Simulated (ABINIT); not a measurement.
# Beyond one shot: TiO2 (Rutile), part 2 of 3

How far does self-consistency move the gap of TiO2 (Rutile)?

ABINIT 10.8.3; PBE and many-body steps on it, plane waves. Known limits of the many-body steps: not at the basis limit; coarse k mesh.

So far. Step 5 (evGW0, cycle 1): Against G0W0 in ABINIT (4×4×4 mesh, 92 bands, screening to 103.4 eV, Godby-Needs plasmon pole), the gap moves by +0.283 eV. This first cycle still uses the starting levels; it takes the full correction, at all points of the mesh, and its linearised value is 3.301 eV, which differs from the one-shot value, so the two runs differ in points or set-up as well. Step 6 (evGW0, cycle 2): Against the cycle before, the gap moves by −0.057 eV.

### Step 7. evGW0, cycle 3

Level of this step: evGW0 on PBE, plane waves, norm-conserving pseudopotentials (ABINIT).

run.abi

```
acell 3*1.0 Angstrom
rprim 
  4.592200000000 0.000000000000 0.000000000000
  0.000000000000 4.592200000000 0.000000000000
  0.000000000000 0.000000000000 2.957400000000
ntypat 2
znucl 22 8
natom 6
typat 1 1 2 2 2 2
xred 
  0.000000000000 0.000000000000 0.000000000000
  0.500000000000 0.500000000000 0.500000000000
  0.304960000000 0.304960000000 0.000000000000
  0.195040000000 0.804960000000 0.500000000000
  0.695040000000 0.695040000000 0.000000000000
  0.804960000000 0.195040000000 0.500000000000
pp_dirpath "pseudos"
pseudos "Ti.upf, O.upf"
ecut 38
ngkpt 4 4 4
nshiftk 1
shiftk 0 0 0
kptopt 1
chksymbreak 0
istwfk *1
occopt 1
irdwfk 1
optdriver 4
nband 92
gwcalctyp 10
ecutsigx 38
symsigma 1
nkptgw 18
kptgw 
  0.0000000000 0.0000000000 0.0000000000
  0.2500000000 0.0000000000 0.0000000000
  0.5000000000 0.0000000000 0.0000000000
  0.2500000000 0.2500000000 0.0000000000
  0.5000000000 0.2500000000 0.0000000000
  0.5000000000 0.5000000000 0.0000000000
  0.0000000000 0.0000000000 0.2500000000
  0.2500000000 0.0000000000 0.2500000000
  0.5000000000 0.0000000000 0.2500000000
  0.2500000000 0.2500000000 0.2500000000
  0.5000000000 0.2500000000 0.2500000000
  0.5000000000 0.5000000000 0.2500000000
  0.0000000000 0.0000000000 0.5000000000
  0.2500000000 0.0000000000 0.5000000000
  0.5000000000 0.0000000000 0.5000000000
  0.2500000000 0.2500000000 0.5000000000
  0.5000000000 0.2500000000 0.5000000000
  0.5000000000 0.5000000000 0.5000000000
bdgw 
  13 30
  13 30
  13 30
  13 30
  13 30
  13 30
  13 30
  13 30
  13 30
  13 30
  13 30
  13 30
  13 30
  13 30
  13 30
  13 30
  13 30
  13 30
ecuteps 3.8
irdscr 1
ppmodel 1
irdqps 1
indata_prefix "in"
outdata_prefix "out"
tmpdata_prefix "tmp"
```

The run is started by

```bash
> OMP_NUM_THREADS=1 mpirun -n 4 abinit run.abi > log
```

Output:

```text
.Version 10.8.3 of ABINIT. v10.8.2 released Aug 2026.

 Symmetries : space group P4_2/m n m (#136); Bravais tP (primitive tetrag.)
[... echo of the input left out ...]
== DATASET  1 ==================================================================
-   mpi_nproc: 4, omp_nthreads: 1 (-1 if OMP is not activated)

--- !DatasetInfo
iteration_state: {dtset: 1, }
dimensions: {natom: 6, nkpt: 18, mband: 92, nsppol: 1, nspinor: 1, nspden: 1, mpw: 4748, }
cutoff_energies: {ecut:  38.0, pawecutdg:  -1.0, }
[...]
.  kptgw no:  3; Maximum DeltaE = (  -0.000   0.000) for band index:  2
[...]
.  kptgw no: 17; Maximum DeltaE = (   0.001  -0.000) for band index:  1
.  kptgw no: 18; Maximum DeltaE = (   0.004   0.000) for band index:  1

== END DATASET(S) ==============================================================
================================================================================

 -outvars: echo values of variables after computation  --------
           etotal      0.0000000000E+00
            nband          92
             nkpt          18
          spgroup         136
 [... the other variables as echoed above ...]

 Calculation completed.
```

Run time: 5 min. Hardware: 4 MPI ranks of Arm Neoverse V2, shared host; peak memory 2.6 GiB.

This step gave:

```yaml
quasiparticle_gap_on_the_mesh: 3.600 eV
gap_of_the_density_functional_on_the_mesh: 1.917 eV
k_of_the_valence_top: 0, 0, 0
k_of_the_conduction_bottom: 0.5, 0, 0.5
least_direct_quasiparticle_gap_on_the_computed_points: 3.657 eV
```

Against the cycle before, the gap moves by −0.011 eV.

### Step 8. evGW0, cycle 4

run.abi is that of step 7.

Output:

```text
.Version 10.8.3 of ABINIT. v10.8.2 released Aug 2026.

 Symmetries : space group P4_2/m n m (#136); Bravais tP (primitive tetrag.)
[... echo of the input left out ...]
== DATASET  1 ==================================================================
-   mpi_nproc: 4, omp_nthreads: 1 (-1 if OMP is not activated)

--- !DatasetInfo
iteration_state: {dtset: 1, }
dimensions: {natom: 6, nkpt: 18, mband: 92, nsppol: 1, nspinor: 1, nspden: 1, mpw: 4748, }
cutoff_energies: {ecut:  38.0, pawecutdg:  -1.0, }
[...]
.  kptgw no:  3; Maximum DeltaE = (  -0.001   0.000) for band index:  5
[...]
.  kptgw no: 17; Maximum DeltaE = (  -0.000  -0.000) for band index:  1
.  kptgw no: 18; Maximum DeltaE = (  -0.001   0.000) for band index:  1

== END DATASET(S) ==============================================================
================================================================================

 -outvars: echo values of variables after computation  --------
           etotal      0.0000000000E+00
            nband          92
             nkpt          18
          spgroup         136
 [... the other variables as echoed above ...]

 Calculation completed.
```

Wall time 5 min (4 MPI ranks); peak memory 2.6 GiB; 20 min of CPU time.

This step gave:

| Property | Result |
| --- | --- |
| quasiparticle gap on the mesh | 3.605 eV |
| gap of the density functional on the mesh | 1.917 eV |
| k of the valence top | 0, 0, 0 |
| k of the conduction bottom | 0.5, 0, 0.5 |
| least direct quasiparticle gap on the computed points | 3.659 eV |

Against the cycle before, the gap moves by +0.005 eV.

### Step 9. Screening, 4×4×4 mesh, 92 bands, screening to 103.4 eV

This step: RPA screening on PBE, plane waves, norm-conserving pseudopotentials.

run.abi

```
acell 3*1.0 Angstrom
rprim 
  4.592200000000 0.000000000000 0.000000000000
  0.000000000000 4.592200000000 0.000000000000
  0.000000000000 0.000000000000 2.957400000000
ntypat 2
znucl 22 8
natom 6
typat 1 1 2 2 2 2
xred 
  0.000000000000 0.000000000000 0.000000000000
  0.500000000000 0.500000000000 0.500000000000
  0.304960000000 0.304960000000 0.000000000000
  0.195040000000 0.804960000000 0.500000000000
  0.695040000000 0.695040000000 0.000000000000
  0.804960000000 0.195040000000 0.500000000000
pp_dirpath "pseudos"
pseudos "Ti.upf, O.upf"
ecut 38
ngkpt 4 4 4
nshiftk 1
shiftk 0 0 0
kptopt 1
chksymbreak 0
istwfk *1
occopt 1
irdwfk 1
optdriver 3
nband 92
ecuteps 3.8
inclvkb 2
awtr 1
symchi 1
gwcalctyp 10
mbpt_sciss 1.897 eV
nqptdm 1
qptdm 
  0 0 0
indata_prefix "in"
outdata_prefix "out"
tmpdata_prefix "tmp"
```

Output:

```text
.Version 10.8.3 of ABINIT. v10.8.2 released Aug 2026.

 Symmetries : space group P4_2/m n m (#136); Bravais tP (primitive tetrag.)
[... echo of the input left out ...]
== DATASET  1 ==================================================================
-   mpi_nproc: 4, omp_nthreads: 1 (-1 if OMP is not activated)

--- !DatasetInfo
iteration_state: {dtset: 1, }
dimensions: {natom: 6, nkpt: 18, mband: 92, nsppol: 1, nspinor: 1, nspden: 1, mpw: 4748, }
cutoff_energies: {ecut:  38.0, pawecutdg:  -1.0, }
electrons: {nelect:   4.80000000E+01, charge:   0.00000000E+00, occopt:   1.00000000E+00, tsmear:   1.00000000E-02, }

 SCREENING: Calculation of the susceptibility and dielectric matrices

 Based on a program developped by R.W. Godby, V. Olevano, G. Onida, and L. Reining.
 Incorporated in ABINIT by V. Olevano, G.-M. Rignanese, and M. Torrent.
.Using double precision arithmetic ; gwpc =  8

[... cell and pseudopotentials left out ...]
--------------------------------------------------------------------------------

 ==== K-mesh for the wavefunctions ====
 Number of points in the irreducible wedge :    18
[... list of points left out ...]
 Together with 16 symmetry operations and time-reversal symmetry
 yields    64 points in the full Brillouin Zone.

 ==== Q-mesh for the screening function ====
 Number of points in the irreducible wedge :    18
[... list of points left out ...]
 Together with 16 symmetry operations and time-reversal symmetry
 yields    64 points in the full Brillouin Zone.

 setmesh: FFT mesh size selected  =    32x   32x   24
          total number of points  =        24576

 vcoul_init : cutoff-mode = AUXILIARY_FUNCTION
 q-points for optical limit:   1
     1)      0.000010    0.000020    0.000030

 Dielectric matrix will be calculated only for some
 selected q points provided by the user through the input variables
 nqptdm and qptdm

- screening: taking advantage of time-reversal symmetry
- Maximum band index for partially occupied states nbvw = 24
- Remaining bands to be divided among processors   nbcw = 68
- Number of bands treated by each node ~17

 rdqps: reading QP wavefunctions of the previous step
        looking for file in_QPS
 file not found, 1st iteration initialized with KS eigenelements

 screening : performing a first self-consistency
 update of the energies in W by a scissor operator
 applying a scissor operator of [eV] :   1.897

 Number of electrons calculated from density =   48.0000; Expected =   48.0000
 average of density, n =  0.114049
 r_s =    1.2792
 omega_plasma =   32.5763 [eV]

 calculating chi0 at frequencies [eV] :
  1    0.000000E+00    0.000000E+00
  2    0.000000E+00    3.257632E+01

--------------------------------------------------------------------------------
  q-point number  1        q = ( 0.000000, 0.000000, 0.000000) [r.l.u.]
--------------------------------------------------------------------------------
[... chi0 elements left out ...]
 For q-point:  0.000010 0.000020 0.000030
  dielectric constant =   6.5267
  dielectric constant without local fields =   6.7539

  Average fulfillment of the sum rule on Im[epsilon] for q-point    1 :     54.16  [%]
[... wings left out ...]
== END DATASET(S) ==============================================================
================================================================================

 -outvars: echo values of variables after computation  --------
           etotal      0.0000000000E+00
            nband          92
             nkpt          18
          spgroup         136
 [... the other variables as echoed above ...]

 Calculation completed.
```

Elapsed: 32 s, on 4 MPI ranks; peak memory 1.8 GiB; 2.1 min of CPU time.

Numbers from this step:

```
ε∞ with local fields, on this mesh, along the program's q direction : 6.527
the same without local fields                                       : 6.754
plasma frequency                                                    : 32.58 eV
plane waves in the screening matrix                                 : 145
```

This screening uses the functional's bands under a rigid shift, the mean opening of the cycle before.

### Step 10. Screening, 4×4×4 mesh, 92 bands, screening to 103.4 eV

This step: RPA screening on PBE from quasiparticle energies, plane waves, norm-conserving pseudopotentials.

Changes to run.abi since step 9:

```diff
@@ -33,7 +33,23 @@
 symchi 1
+irdqps 1
 gwcalctyp 10
-mbpt_sciss 1.897 eV
-nqptdm 1
+nqptdm 17
 qptdm 
-  0 0 0
+  0.2500000000 0.0000000000 0.0000000000
+  0.5000000000 0.0000000000 0.0000000000
+  0.2500000000 0.2500000000 0.0000000000
+  0.5000000000 0.2500000000 0.0000000000
+  0.5000000000 0.5000000000 0.0000000000
+  0.0000000000 0.0000000000 0.2500000000
+  0.2500000000 0.0000000000 0.2500000000
+  0.5000000000 0.0000000000 0.2500000000
+  0.2500000000 0.2500000000 0.2500000000
+  0.5000000000 0.2500000000 0.2500000000
+  0.5000000000 0.5000000000 0.2500000000
+  0.0000000000 0.0000000000 0.5000000000
+  0.2500000000 0.0000000000 0.5000000000
+  0.5000000000 0.0000000000 0.5000000000
+  0.2500000000 0.2500000000 0.5000000000
+  0.5000000000 0.2500000000 0.5000000000
+  0.5000000000 0.5000000000 0.5000000000
 indata_prefix "in"
```

mrgscr.stdin

```
2
merged
q0_SCR
out_SCR
1
```

The run is started by

```bash
> OMP_NUM_THREADS=1 mpirun -n 4 abinit run.abi > log; mrgscr < mrgscr.stdin
```

Output:

```text
.Version 10.8.3 of ABINIT. v10.8.2 released Aug 2026.

 Symmetries : space group P4_2/m n m (#136); Bravais tP (primitive tetrag.)
[... echo of the input left out ...]
== DATASET  1 ==================================================================
-   mpi_nproc: 4, omp_nthreads: 1 (-1 if OMP is not activated)

--- !DatasetInfo
iteration_state: {dtset: 1, }
dimensions: {natom: 6, nkpt: 18, mband: 92, nsppol: 1, nspinor: 1, nspden: 1, mpw: 4748, }
cutoff_energies: {ecut:  38.0, pawecutdg:  -1.0, }
[...]
q-point number  1        q = ( 0.250000, 0.000000, 0.000000) [r.l.u.]
--------------------------------------------------------------------------------
[... chi0 elements left out ...]
  Average fulfillment of the sum rule on Im[epsilon] for q-point    2 :     67.18  [%]

--------------------------------------------------------------------------------
  q-point number  2        q = ( 0.500000, 0.000000, 0.000000) [r.l.u.]
--------------------------------------------------------------------------------
[... chi0 elements left out ...]
  Average fulfillment of the sum rule on Im[epsilon] for q-point    3 :     61.52  [%]

 [... 15 further q-points ...]
```

It took 1.8 min on 4 MPI ranks; peak memory 1.6 GiB.

This step gave:

```yaml
plasma_frequency: 32.58 eV
plane_waves_in_the_screening_matrix: 145
```

This screening reads the quasiparticle levels of the cycle before.

### Step 11. evGW, cycle 1

This step: evGW on PBE, plane waves, norm-conserving pseudopotentials.

Changes to run.abi since step 10:

```diff
@@ -27,12 +27,10 @@
 irdwfk 1
-optdriver 3
+optdriver 4
 nband 92
-ecuteps 3.8
-inclvkb 2
-awtr 1
-symchi 1
-irdqps 1
 gwcalctyp 10
-nqptdm 17
-qptdm 
+ecutsigx 38
+symsigma 1
+nkptgw 18
+kptgw 
+  0.0000000000 0.0000000000 0.0000000000
   0.2500000000 0.0000000000 0.0000000000
@@ -54,2 +52,25 @@
   0.5000000000 0.5000000000 0.5000000000
+bdgw 
+  13 30
+  13 30
+  13 30
+  13 30
+  13 30
+  13 30
+  13 30
+  13 30
+  13 30
+  13 30
+  13 30
+  13 30
+  13 30
+  13 30
+  13 30
+  13 30
+  13 30
+  13 30
+ecuteps 3.8
+irdscr 1
+ppmodel 1
+irdqps 1
 indata_prefix "in"
```

The run is started by

```bash
> OMP_NUM_THREADS=1 mpirun -n 4 abinit run.abi > log
```

Output:

```text
.Version 10.8.3 of ABINIT. v10.8.2 released Aug 2026.

 Symmetries : space group P4_2/m n m (#136); Bravais tP (primitive tetrag.)
[... echo of the input left out ...]
== DATASET  1 ==================================================================
-   mpi_nproc: 4, omp_nthreads: 1 (-1 if OMP is not activated)

--- !DatasetInfo
iteration_state: {dtset: 1, }
dimensions: {natom: 6, nkpt: 18, mband: 92, nsppol: 1, nspinor: 1, nspden: 1, mpw: 4748, }
cutoff_energies: {ecut:  38.0, pawecutdg:  -1.0, }
[...]
.  kptgw no:  3; Maximum DeltaE = (  -0.168   0.000) for band index: 17
[...]
.  kptgw no: 17; Maximum DeltaE = (  -0.176  -0.004) for band index: 15
.  kptgw no: 18; Maximum DeltaE = (  -0.171   0.001) for band index:  3

== END DATASET(S) ==============================================================
================================================================================

 -outvars: echo values of variables after computation  --------
           etotal      0.0000000000E+00
            nband          92
             nkpt          18
          spgroup         136
 [... the other variables as echoed above ...]

 Calculation completed.
```

It took 5 min on 4 MPI ranks; peak memory 2.6 GiB; 20 min of CPU time.

Numbers from this step:

```yaml
quasiparticle_gap_on_the_mesh: 4.028 eV
gap_of_the_density_functional_on_the_mesh: 1.917 eV
k_of_the_valence_top: 0, 0, 0
k_of_the_conduction_bottom: 0.5, 0, 0.5
least_direct_quasiparticle_gap_on_the_computed_points: 4.085 eV
```

Against G0W0 in ABINIT (4×4×4 mesh, 92 bands, screening to 103.4 eV, Godby-Needs plasmon pole), the gap moves by +0.643 eV.

### Step 12. Screening, 4×4×4 mesh, 92 bands, screening to 103.4 eV

This step: RPA screening on PBE, plane waves, norm-conserving pseudopotentials.

run.abi

```
acell 3*1.0 Angstrom
rprim 
  4.592200000000 0.000000000000 0.000000000000
  0.000000000000 4.592200000000 0.000000000000
  0.000000000000 0.000000000000 2.957400000000
ntypat 2
znucl 22 8
natom 6
typat 1 1 2 2 2 2
xred 
  0.000000000000 0.000000000000 0.000000000000
  0.500000000000 0.500000000000 0.500000000000
  0.304960000000 0.304960000000 0.000000000000
  0.195040000000 0.804960000000 0.500000000000
  0.695040000000 0.695040000000 0.000000000000
  0.804960000000 0.195040000000 0.500000000000
pp_dirpath "pseudos"
pseudos "Ti.upf, O.upf"
ecut 38
ngkpt 4 4 4
nshiftk 1
shiftk 0 0 0
kptopt 1
chksymbreak 0
istwfk *1
occopt 1
irdwfk 1
optdriver 3
nband 92
ecuteps 3.8
inclvkb 2
awtr 1
symchi 1
gwcalctyp 10
mbpt_sciss 2.326 eV
nqptdm 1
qptdm 
  0 0 0
indata_prefix "in"
outdata_prefix "out"
tmpdata_prefix "tmp"
```

Output:

```text
.Version 10.8.3 of ABINIT. v10.8.2 released Aug 2026.

 Symmetries : space group P4_2/m n m (#136); Bravais tP (primitive tetrag.)
[... echo of the input left out ...]
== DATASET  1 ==================================================================
-   mpi_nproc: 4, omp_nthreads: 1 (-1 if OMP is not activated)

--- !DatasetInfo
iteration_state: {dtset: 1, }
dimensions: {natom: 6, nkpt: 18, mband: 92, nsppol: 1, nspinor: 1, nspden: 1, mpw: 4748, }
cutoff_energies: {ecut:  38.0, pawecutdg:  -1.0, }
[...]
[... chi0 elements left out ...]
 For q-point:  0.000010 0.000020 0.000030
  dielectric constant =   6.2215
  dielectric constant without local fields =   6.4335

  Average fulfillment of the sum rule on Im[epsilon] for q-point    1 :     54.97  [%]
[... wings left out ...]
== END DATASET(S) ==============================================================
================================================================================

 -outvars: echo values of variables after computation  --------
           etotal      0.0000000000E+00
            nband          92
             nkpt          18
          spgroup         136
 [... the other variables as echoed above ...]

 Calculation completed.
```

Run time: 31 s. Hardware: 4 MPI ranks; peak memory 1.8 GiB; 2 min of CPU time.

This step gave:

```yaml
eps_infinity_with_local_fields_on_this_mesh_along_the_program_s_q_direction: 6.221
the_same_without_local_fields: 6.434
plasma_frequency: 32.58 eV
plane_waves_in_the_screening_matrix: 145
```

This screening uses the functional's bands under a rigid shift, the mean opening of the cycle before.

### Step 13. Screening, 4×4×4 mesh, 92 bands, screening to 103.4 eV

This step: RPA screening on PBE from quasiparticle energies, plane waves, norm-conserving pseudopotentials.

Changes to run.abi since step 12:

```diff
@@ -33,7 +33,23 @@
 symchi 1
+irdqps 1
 gwcalctyp 10
-mbpt_sciss 2.326 eV
-nqptdm 1
+nqptdm 17
 qptdm 
-  0 0 0
+  0.2500000000 0.0000000000 0.0000000000
+  0.5000000000 0.0000000000 0.0000000000
+  0.2500000000 0.2500000000 0.0000000000
+  0.5000000000 0.2500000000 0.0000000000
+  0.5000000000 0.5000000000 0.0000000000
+  0.0000000000 0.0000000000 0.2500000000
+  0.2500000000 0.0000000000 0.2500000000
+  0.5000000000 0.0000000000 0.2500000000
+  0.2500000000 0.2500000000 0.2500000000
+  0.5000000000 0.2500000000 0.2500000000
+  0.5000000000 0.5000000000 0.2500000000
+  0.0000000000 0.0000000000 0.5000000000
+  0.2500000000 0.0000000000 0.5000000000
+  0.5000000000 0.0000000000 0.5000000000
+  0.2500000000 0.2500000000 0.5000000000
+  0.5000000000 0.2500000000 0.5000000000
+  0.5000000000 0.5000000000 0.5000000000
 indata_prefix "in"
```

mrgscr.stdin is that of step 10.

The run is started by

```bash
> OMP_NUM_THREADS=1 mpirun -n 4 abinit run.abi > log; mrgscr < mrgscr.stdin
```

Output:

```text
.Version 10.8.3 of ABINIT. v10.8.2 released Aug 2026.

 Symmetries : space group P4_2/m n m (#136); Bravais tP (primitive tetrag.)
[... echo of the input left out ...]
== DATASET  1 ==================================================================
-   mpi_nproc: 4, omp_nthreads: 1 (-1 if OMP is not activated)

--- !DatasetInfo
iteration_state: {dtset: 1, }
dimensions: {natom: 6, nkpt: 18, mband: 92, nsppol: 1, nspinor: 1, nspden: 1, mpw: 4748, }
cutoff_energies: {ecut:  38.0, pawecutdg:  -1.0, }
[...]
q-point number  1        q = ( 0.250000, 0.000000, 0.000000) [r.l.u.]
--------------------------------------------------------------------------------
[... chi0 elements left out ...]
  Average fulfillment of the sum rule on Im[epsilon] for q-point    2 :     68.12  [%]

--------------------------------------------------------------------------------
  q-point number  2        q = ( 0.500000, 0.000000, 0.000000) [r.l.u.]
--------------------------------------------------------------------------------
[... chi0 elements left out ...]
  Average fulfillment of the sum rule on Im[epsilon] for q-point    3 :     62.21  [%]

 [... 15 further q-points ...]
```

Elapsed: 1.7 min, on 4 MPI ranks; peak memory 1.6 GiB; 6.8 min of CPU time.

This step gave:

```yaml
plasma_frequency: 32.58 eV
plane_waves_in_the_screening_matrix: 145
```

This screening reads the quasiparticle levels of the cycle before.

[end of part 2 of 3]

[Paths, hosts, dates, memory and timing lines, banners, echoed tables and standing remarks are left out of the program output.]

[Logs are printed without paths, hosts, clocks, repeated set-up lines and the standing remarks that a program may print on its own settings, such as how far it seeks lower states.]

[Runs of the session that timed out or met a known fault of the program may be left out.]

[Hosts, paths, dates, database ids (printed as entryN), source tags and the programs' standing remarks are cut or masked in the printed files.]

[G0W0 gaps are taken among the corrected bands and points alone; a level outside them can change the order at an edge.]

[Where the unnamed code stands beside ABINIT at settings called matched, ABINIT's density can come from a denser mesh and the files from another edition; pairs whose starting gaps differed by over 0.03 eV were left out, so agreement reads better than it is.]
